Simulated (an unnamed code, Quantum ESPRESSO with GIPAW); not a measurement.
## Solid-state NMR of BaO by GIPAW

The task is to compute the NMR parameters of BaO site by site.

Method: DFT, PBEsol, plane-wave PAW (pslibrary 1.0.0 recipes), scalar-relativistic, GIPAW; a patched development version of the program, in Quantum ESPRESSO with GIPAW 8.0dev (patched build).

### Step 1. The structure

Symmetry: P6_3mc, No. 186, hexagonal system. The conventional cell has a = 4.361 Å, b = 4.361 Å, c = 6.606 Å, α = 90.00°, β = 90.00°, γ = 120.00°. Ba has 4 O at 2.61 Å nearest. O has 4 Ba at 2.61 Å nearest. Farther neighbours and most contacts between anions are not listed.

As a file:

```cif
data_structure
_symmetry_space_group_name_H-M 'P 1'
_symmetry_Int_Tables_number 1
_cell_length_a 4.3612
_cell_length_b 4.3612
_cell_length_c 6.6056
_cell_angle_alpha 90.000
_cell_angle_beta 90.000
_cell_angle_gamma 120.000
_cell_volume 108.80
loop_
_atom_site_label
_atom_site_type_symbol
_atom_site_fract_x
_atom_site_fract_y
_atom_site_fract_z
_atom_site_occupancy
Ba1 Ba 0.33333 0.66667 0.98997 1
Ba2 Ba 0.66667 0.33333 0.48997 1
O3 O 0.33333 0.66667 0.38503 1
O4 O 0.66667 0.33333 0.88503 1
```

The cell is a computed entry of the Materials Project; it need not be the form that is stable at ambient conditions.

A relaxation of the atoms beforehand (Quantum ESPRESSO with GIPAW) moved none by more than 0.003 Å.

### Step 2. The SCF step

First the ground state. The response equations take the occupied wavefunctions as exact, so conv_thr is set much tighter than for an energy. No empty states are asked for: the response is solved without them. The mesh has a spacing of 0.24 Å⁻¹ at most. The PAW files were made with ld1.x from the pslibrary 1.0.0 recipes, with GIPAW reconstruction switched on.

Input file scf.in:

```
&control
  calculation = 'scf'
  prefix = 'x'
  outdir = './tmp/'
  pseudo_dir = './'
/
&system
  ibrav = 0
  nat = 4
  ntyp = 2
  ecutwfc = 55
  ecutrho = 330
  nbnd = 16
/
&electrons
  conv_thr = 1.0d-10
  mixing_beta = 0.7
  electron_maxstep = 100
/
ATOMIC_SPECIES
  Ba 137.327 Ba.pbesol-spn-kjpaw_psl.1.0.0-gipaw.UPF
  O 15.999 O.pbesol-n-kjpaw_psl.1.0.0-gipaw.UPF
CELL_PARAMETERS angstrom
  4.36115605 0.00000000 0.00000000
  -2.18057802 3.77687193 0.00000000
  0.00000000 0.00000000 6.60557600
ATOMIC_POSITIONS crystal
  Ba 0.33333333 0.66666667 0.98996900
  Ba 0.66666667 0.33333333 0.48996900
  O 0.33333333 0.66666667 0.38503100
  O 0.66666667 0.33333333 0.88503100
K_POINTS automatic
  7 7 4 0 0 0
```

Command:

```sh
> mpirun -np 4 pw.x -nk 4 -in scf.in > scf.out
```

The log of the run:

```text
[...]
as large as its charge; the limit is 4.5
     Functions over the limit replaced by smooth ones with the moment of the charge, as mend_augmentation asks: 4
     This moves results (see INPUT_PW). Waves and levels in the save fit builds from 8.0dev_s219 on
     using ibrav=0 with symmetry is DISCOURAGED, use correct ibrav instead

     bravais-lattice index     =            0
     lattice parameter (alat)  =       8.2414  a.u.
     unit-cell volume          =     734.2453 (a.u.)^3
     number of atoms/cell      =            4
     number of atomic types    =            2
     number of electrons       =        32.00
     number of Kohn-Sham states=           16
     kinetic-energy cutoff     =      55.0000  Ry
     charge density cutoff     =     330.0000  Ry
     scf convergence threshold =      1.0E-10
     mixing beta               =       0.7000
     number of iterations used =            8  plain     mixing
     Exchange-correlation= SLA-PW-PSX-PSC
                           (   1   4  10   8   0   0   0)
[...]
Ba               10.00   137.32700     Ba( 1.00)
     O                 6.00    15.99900     O ( 1.00)

     12 Sym. Ops. (no inversion) found ( 6 have fractional translation)
[...]
number of k points=    24
[...]
Dense  grid:    74239 G-vectors     FFT dimensions: (  48,  48,  80)

     Smooth grid:    40469 G-vectors     FFT dimensions: (  40,  40,  60)

     Check: negative core charge=   -0.000002

     Initial potential from superposition of free atoms

     starting charge      31.9687, renormalised to      32.0000
     Starting wfcs are   18 randomized atomic wfcs

     Self-consistent Calculation

     iteration #  1     ecut=    55.00 Ry     beta= 0.70
     Davidson diagonalization with overlap
     ethr =  1.00E-02,  avg # of iterations =  1.0

     total energy              =    -940.48308322 Ry
     estimated scf accuracy    <       2.60000074 Ry

     iteration #  2     ecut=    55.00 Ry     beta= 0.70
     Davidson diagonalization with overlap
     ethr =  8.13E-03,  avg # of iterations =  6.1

     total energy              =    -940.94823189 Ry
     estimated scf accuracy    <      10.15903614 Ry

     iteration #  3     ecut=    55.00 Ry     beta= 0.70
     Davidson diagonalization with overlap
     ethr =  8.13E-03,  avg # of iterations =  5.5

     total energy              =    -941.55868822 Ry
     estimated scf accuracy    <       0.68572655 Ry

[...]
total energy              =    -942.22447599 Ry
[...]
iteration # 51     ecut=    55.00 Ry     beta= 0.70
     Davidson diagonalization with overlap
     ethr =  2.06E-12,  avg # of iterations =  1.4

     total energy              =    -942.22447599 Ry
     estimated scf accuracy    <          1.7E-09 Ry

     iteration # 52     ecut=    55.00 Ry     beta= 0.70
     Davidson diagonalization with overlap
     ethr =  2.06E-12,  avg # of iterations =  4.8

     End of self-consistent calculation
     [one-electron energies left out]

!    total energy              =    -942.22447599 Ry
     total all-electron energy =    -32830.247784 Ry
     estimated scf accuracy    <          7.5E-11 Ry

     The total energy is the sum of the following terms:
     one-electron contribution =     -45.53668907 Ry
     hartree contribution      =      40.51172815 Ry
     xc contribution           =     -55.19552501 Ry
     ewald contribution        =    -126.44745592 Ry
     one-center paw contrib.   =    -755.55653414 Ry

     convergence has been achieved in  52 iterations
[...]
JOB DONE.
```

Hardware: 4 MPI ranks of Intel Xeon Platinum 8488C (Sapphire Rapids), shared host.

It converged in 52 cycles to an estimated accuracy of 7e-11 Ry, on 24 irreducible k-points.

### Step 3. Shieldings

The job finds the current that a weak uniform field induces (applied as a long wave, q_gipaw) and the field that this current makes at each nucleus. On atoms with p or d valence electrons much of the paramagnetic part arises close to the nucleus, where the PAW partial waves rebuild the true states. pawproj makes the reconstruction use the PAW data sets' own projectors.

Input file nmr.in:

```
&inputgipaw
  job = 'nmr'
  prefix = 'x'
  tmp_dir = './tmp/'
  restart_mode = 'from_scratch'
  verbosity = 'low'
  q_gipaw = 0.01
  spline_ps = .true.
  conv_threshold = 1.0d-14
  use_nmr_macroscopic_shape = .false.
  pawproj(1) = .true.
  pawproj(2) = .true.
/
```

Command:

```sh
> mpirun -np 4 gipaw.x -in nmr.in > nmr.out
```

The log of the run:

```text
[banner, memory and clock lines left out]
[a note of our patched build left out]

     Parallelizing q-star over 1 images

     IMPORTANT: XC functional enforced from input :
     Exchange-correlation= PBESOL
                           (   1   4  10   8   0   0   0)
     Any further DFT definition will be discarded
     Please, verify this is what you really want

     In Ba.pbesol-spn-kjpaw_psl.1.0.0-gipaw.UPF the largest augmentation function (projectors 4 and 5, L = 2) is 20.3 times
     as large as its charge; the limit is 4.5
     Functions over the limit replaced by smooth ones with the moment of the charge, as in the saved run: 4

     Check: negative core charge=   -0.000002
[...]
projs nearly linearly dependent: l=0  n1,n2= 1, 2  s=  0.99040722
[...]
WARNING: some symmetry operations do not permute x, y and z, so the susceptibility and the shape term are
     wrong: all shieldings move alike (in wurtzite BN nosym gave 13 and 6 ppm more at 3 and 6 points an axis).
     Run pw.x with nosym, and raise the mesh until the susceptibility stays

     alpha_pv=     51.1915 eV

     spline_ps is .false., expect some extrapolation errors

     q-space interpolation up to    66.00 Rydberg

     GIPAW job: nmr
     NMR macroscopic correction: no
[...]
Computing the magnetic susceptibility     isolve=0    ethr=  0.1000E-13
     Starting from scratch
     k-point #    1 of    24      pool #  1
[...]
End of magnetic susceptibility calculation

     f-sum rule (1st term):
           -36.6547          0.0000          0.0000
             0.0000        -36.6547         -0.0000
             0.0000          0.0000        -36.6593

     f-sum rule (2nd term):
             0.2513         -0.0000          0.0000
            -0.0000          0.2513         -0.0000
             0.0000          0.0000          0.2513

     f-sum rule (should be   -36.4038):
           -36.4034          0.0000          0.0000
             0.0000        -36.4034         -0.0000
             0.0000          0.0000        -36.4079

[... susceptibilities left out ...]
     Contributions to the NMR chemical shifts: -------------------------------

     Macroscopic shape contribution in ppm:                    0.00
             0.0000          0.0000          0.0000
             0.0000          0.0000          0.0000
             0.0000          0.0000          0.0000

     Core contribution in ppm:

     Atom  1  Ba  pos: ( -0.000000  0.577350  1.499445)  core sigma:        6128.20
     Atom  2  Ba  pos: (  0.500000  0.288675  0.742126)  core sigma:        6128.20
     Atom  3  O   pos: ( -0.000000  0.577350  0.583183)  core sigma:         270.50
     Atom  4  O   pos: (  0.500000  0.288675  1.340502)  core sigma:         270.50

     Bare contribution in ppm:

     Atom  1  Ba  pos: ( -0.000000  0.577350  1.499445)  bare sigma:          82.03
[...]
Atom  2  Ba  pos: (  0.500000  0.288675  0.742126)  bare sigma:          82.03
[...]
Atom  3  O   pos: ( -0.000000  0.577350  0.583183)  bare sigma:        -126.15
[...]
Atom  4  O   pos: (  0.500000  0.288675  1.340502)  bare sigma:        -126.15
[...]
Diamagnetic contribution in ppm:

     Atom  1  Ba  pos: ( -0.000000  0.577350  1.499445)  dia sigma:         -38.35
[...]
Atom  2  Ba  pos: (  0.500000  0.288675  0.742126)  dia sigma:         -38.35
[...]
Atom  3  O   pos: ( -0.000000  0.577350  0.583183)  dia sigma:          16.87
[...]
Atom  4  O   pos: (  0.500000  0.288675  1.340502)  dia sigma:          16.87
[...]
Paramagnetic contribution in ppm:

     Atom  1  Ba  pos: ( -0.000000  0.577350  1.499445)  para sigma:       -4191.27
[...]
Atom  2  Ba  pos: (  0.500000  0.288675  0.742126)  para sigma:       -4191.27
[...]
Atom  3  O   pos: ( -0.000000  0.577350  0.583183)  para sigma:        -348.13
[...]
Atom  4  O   pos: (  0.500000  0.288675  1.340502)  para sigma:        -348.13
[...]
Paramagnetic US occ-occ contribution in ppm:

     Atom  1  Ba  pos: ( -0.000000  0.577350  1.499445)  para_oo sigma:         -10.45
[...]
Atom  2  Ba  pos: (  0.500000  0.288675  0.742126)  para_oo sigma:         -10.45
[...]
Atom  3  O   pos: ( -0.000000  0.577350  0.583183)  para_oo sigma:           2.24
[...]
Atom  4  O   pos: (  0.500000  0.288675  1.340502)  para_oo sigma:           2.24
[...]
Paramagnetic US L_R Q_R contribution in ppm:

     Atom  1  Ba  pos: ( -0.000000  0.577350  1.499445)  para_lq sigma:        2460.67
[...]
Atom  2  Ba  pos: (  0.500000  0.288675  0.742126)  para_lq sigma:        2460.67
[...]
Atom  3  O   pos: ( -0.000000  0.577350  0.583183)  para_lq sigma:        -228.70
[...]
Atom  4  O   pos: (  0.500000  0.288675  1.340502)  para_lq sigma:        -228.70
[...]
Total NMR chemical shifts in ppm: ---------------------------------------
     (adopting the Simpson convention for anisotropy and asymmetry)-----------

     Atom  1  Ba  pos: ( -0.000000  0.577350  1.499445)  Total sigma:        4430.83
          4489.4726          0.0000         -0.0000
             0.0000       4489.4726          0.0000
            -0.0000          0.0000       4313.5498

     Ba      1    anisotropy:   -175.92    eta:    0.0000
[...]
Atom  2  Ba  pos: (  0.500000  0.288675  0.742126)  Total sigma:        4430.83
[... its tensor is left out ...]
     Atom  3  O   pos: ( -0.000000  0.577350  0.583183)  Total sigma:        -413.36
          -413.6916          0.0000          0.0000
             0.0000       -413.6916         -0.0000
             0.0000         -0.0000       -412.6845

     O       3    anisotropy:      1.01    eta:    0.0000
[...]
Atom  4  O   pos: (  0.500000  0.288675  1.340502)  Total sigma:        -413.36
[... its tensor is left out ...]
```

Hardware: 4 MPI ranks.

The f-sum rule is met to 0.0041 of 36.4 (0.01 %). Converged shieldings require that this miss be small, but a small miss does not prove them. gipaw.x warns that with these symmetry operations the susceptibility and the shape term are unreliable; the other terms are not touched. This build smooths some augmentation functions of the files as it reads them, which, it says, moves results; by how much was not measured here.

From the symmetric part of each tensor, with principal values σ11 ≤ σ22 ≤ σ33: σ_iso is their mean, the span is σ33 − σ11 and the skew 3(σ_iso − σ22)/span. (gipaw.x prints an anisotropy in another convention.)

```csv
site,atom no.,atoms in cell,σ_iso (ppm),span (ppm),skew
Ba,1,2,4431,176,-1.00
O,3,2,-413.4,1.0,1.00
```

The macroscopic shape term is switched off. For a spherical sample the valence susceptibility of this run would add about 6 ppm to every site, a rough estimate, since the susceptibility converges slowly and lacks part of the PAW terms, above all in hexagonal and trigonal cells. Differences within the crystal don't depend on it, but shieldings of different compounds can't be compared to better than a few ppm without it.

An axis of order three or more runs through Ba and O, so two principal values coincide and the skew is ±1. In this run the largest span among the lighter atoms is that of O (site symmetry 3m), with principal values -413.7, -413.7 and -412.7 ppm.

How the isotropic values are made up (ppm). The core part is that of the free atom's core; bare is the current of the smooth valence states; the last two are what the PAW spheres add to the diamagnetic and the paramagnetic current:

```csv
site,core,bare,"reconstruction, dia","reconstruction, para"
Ba,6128.2,82.0,-38.4,-1741.0
O,270.5,-126.1,16.9,-574.6
```

### Step 4. Electric field gradients

17O and 137Ba have a quadrupole moment, which couples to the field gradient and broadens the lines. The gradient is a property of the ground-state density and needs no response; it is taken from a second code that counts the whole PAW charge. C_Q = eQV_zz/h, with Q = -0.02558 barn for 17O, 0.236 barn for 137Ba.

This step: DFT, PBEsol, plane-wave PAW, default files (PAW set soft_2), scalar-relativistic, field gradients (unnamed code), on the same atoms.

Input file input.yaml:

```yaml
crystal:
  lattice:
    - [4.3611560494, 0.0, 0.0]
    - [-2.1805780247, 3.7768719287, 0.0]
    - [0.0, 0.0, 6.605576]
  atoms:
    - { symbol: Ba, position: [0.33333333, 0.66666667, 0.989969] }
    - { symbol: Ba, position: [0.66666667, 0.33333333, 0.489969] }
    - { symbol: O, position: [0.33333333, 0.66666667, 0.385031] }
    - { symbol: O, position: [0.66666667, 0.33333333, 0.885031] }
kpoints:
  mp_grid: { grid: [7, 7, 4] }
scf:
  occupations: { method: fixed }
hamiltonian:
  xc: pbesol
output:
  forces: false
  stress: false
  efg: { quadrupole_moments_barn: { Ba: 0.236, O: -0.02558 } }
```

Command:

```sh
> dft run input.yaml --threads 4 --pin off --max-ram 8192MiB --backend cpu --events-out ev --progress --plain --runs-dir out
```

The log of the run:

```text
[... set-up, SCF cycles and energies left out ...]
--- PAW observables at the nuclei: V_zz in 10²¹ V/m², potentials from the cell's mean, atoms counted from 1 ---
  atom   1  Ba V_zz =    +3.593895   η = 0.0000   by run symmetry: allowed   C_q = +20.5084 MHz
  atom   2  Ba V_zz =    +3.593895   η = 0.0000   by run symmetry: allowed   C_q = +20.5084 MHz
  atom   3  O  V_zz =    +0.467844   η = 0.0000   by run symmetry: allowed   C_q = -0.2894 MHz
  atom   4  O  V_zz =    +0.467844   η = 0.0000   by run symmetry: allowed   C_q = -0.2894 MHz
[the lines on potentials at the nuclei are left out]
```

The job ended after 1.3 s (4 threads; peak memory 0.46 GiB).

The same from gipaw.x, job efg, which warns that it leaves out the neighbours' augmentation charge. V_zz in 10²¹ V/m²:

```csv
site,unnamed code,gipaw.x,"η_Q, first","η_Q, second"
Ba,3.594,3.621,0.00,0.00
O,0.468,0.504,0.00,0.00
```

Gradients over 0.05 agree within 8 %.

Among nuclei of half-integer spin the second-order effect is largest for 137Ba on Ba (spin 3/2, C_Q 20.51 MHz): at 9.4 T it moves the centre of gravity of the MAS line by -5245 ppm from δ_iso, and by a quarter of that at twice the field, by δ_Q = −(3/40)(C_Q/ν0)²(1 + η²/3)[I(I+1) − 3/4]/[I²(2I−1)²] × 10⁶ ppm with ν0 = 44.8 MHz. A line so broad is out of reach of MAS and is recorded static.

### Step 5. From shieldings to shifts

Covalently bonded atoms count as neighbours within 1.18 times the sum of their radii. Otherwise a cation's neighbours lie within 1.2 times its shortest bond (1.3 for large cations, each anion's radius taken off where they differ), and an anion's are the cations that count it.

```csv
site,atom no.,atoms in cell,surroundings,bonds (Å),σ_iso (ppm),C_Q (MHz),η_Q
Ba,1,2,BaO4,2.611,4431,20.5,0.00
O,3,2,bound to Ba4,2.611,-413.4,-0.29,0.00
```

Simulated spectrum: 137Ba static powder, 7.05 T (33.6 MHz), central transition to second order, lines broadened by 969 ppm; the axis counts ppm from the isotropic position of Ba, as −Δσ; rigid lattice, with dipolar and J couplings and satellite transitions left out.

offset (ppm), intensity and a bar:
```
    23239       0.00 
    21374       0.00 
    19510       0.01 
    17645       0.42 #############
    17072       0.71 #####################
    15924       0.41 ############
    14060       0.27 ########
    12195       0.22 #######
    10474       0.19 ######
     8610       0.17 #####
     6745       0.16 #####
     5024       0.15 #####
     3160       0.14 ####
     1295       0.14 ####
     -569       0.18 #####
    -2290       0.18 #####
    -4155       0.18 #####
    -6019       0.18 #####
    -7741       0.18 #####
    -9605       0.18 #####
   -11470       0.19 ######
   -13191       0.19 ######
   -15055       0.20 ######
   -16920       0.21 ######
   -18784       0.22 ######
   -20505       0.23 #######
   -22370       0.25 #######
   -24234       0.28 ########
   -25955       0.32 #########
   -27820       0.39 ############
   -29684       0.61 ##################
   -30688       1.00 ##############################
   -31405       0.43 #############
   -33270       0.01 
   -35134       0.00 
   -36855       0.00
```

Most prominent maxima (ppm: height): 17072: 0.71, -30688: 1.00.

### Step 6. What came out

| Item | Value |
| --- | --- |
| 17O shielding without shape term | -413.4 ppm |
| 17O size of C_Q | 0.29 MHz |
| 137Ba shielding without shape term | 4431 ppm |
| 137Ba size of C_Q | 20.51 MHz |

**Reading.** 17O has one site (bound to Ba4), with isotropic shielding -413.4 ppm (shape term left out) and C_Q -0.29 MHz. A shift needs a reference, δ = σ_ref − σ, fixed on measured compounds; for 17O of this kind at this level too few were at hand, or they scattered too widely about a line, so none is given. No sound run at another cutoff or mesh is at hand, so convergence rests on the f-sum rule and on experience with these files. Spin-orbit coupling is missing, which matters for Ba; it can also move field gradients at such atoms, by some per cent and up to a factor of two. The scalar-relativistic files are used with non-relativistic response operators, which weighs most on the heavy atoms' own shieldings. This build of gipaw.x prints that it is not audited and that its numbers are no references by themselves. It also reports spline_ps as false although the input sets it; why was not traced. Without spin-orbit coupling, gradients at and beside the heavy atoms are unsure.

[Banner, clock, file and message-heading lines were taken out of the pw.x and gipaw.x logs.]

[Logs are printed without paths, hosts, clocks, repeated set-up lines and the standing remarks that a program may print on its own settings, such as how far it seeks lower states.]

[Hosts, paths, dates, database ids (printed as entryN), source tags and the programs' standing remarks are cut or masked in the printed files.]

[Where no reference line passes its bar on scatter, no shift is given, so a measured shift of this compound may stand uncompared.]
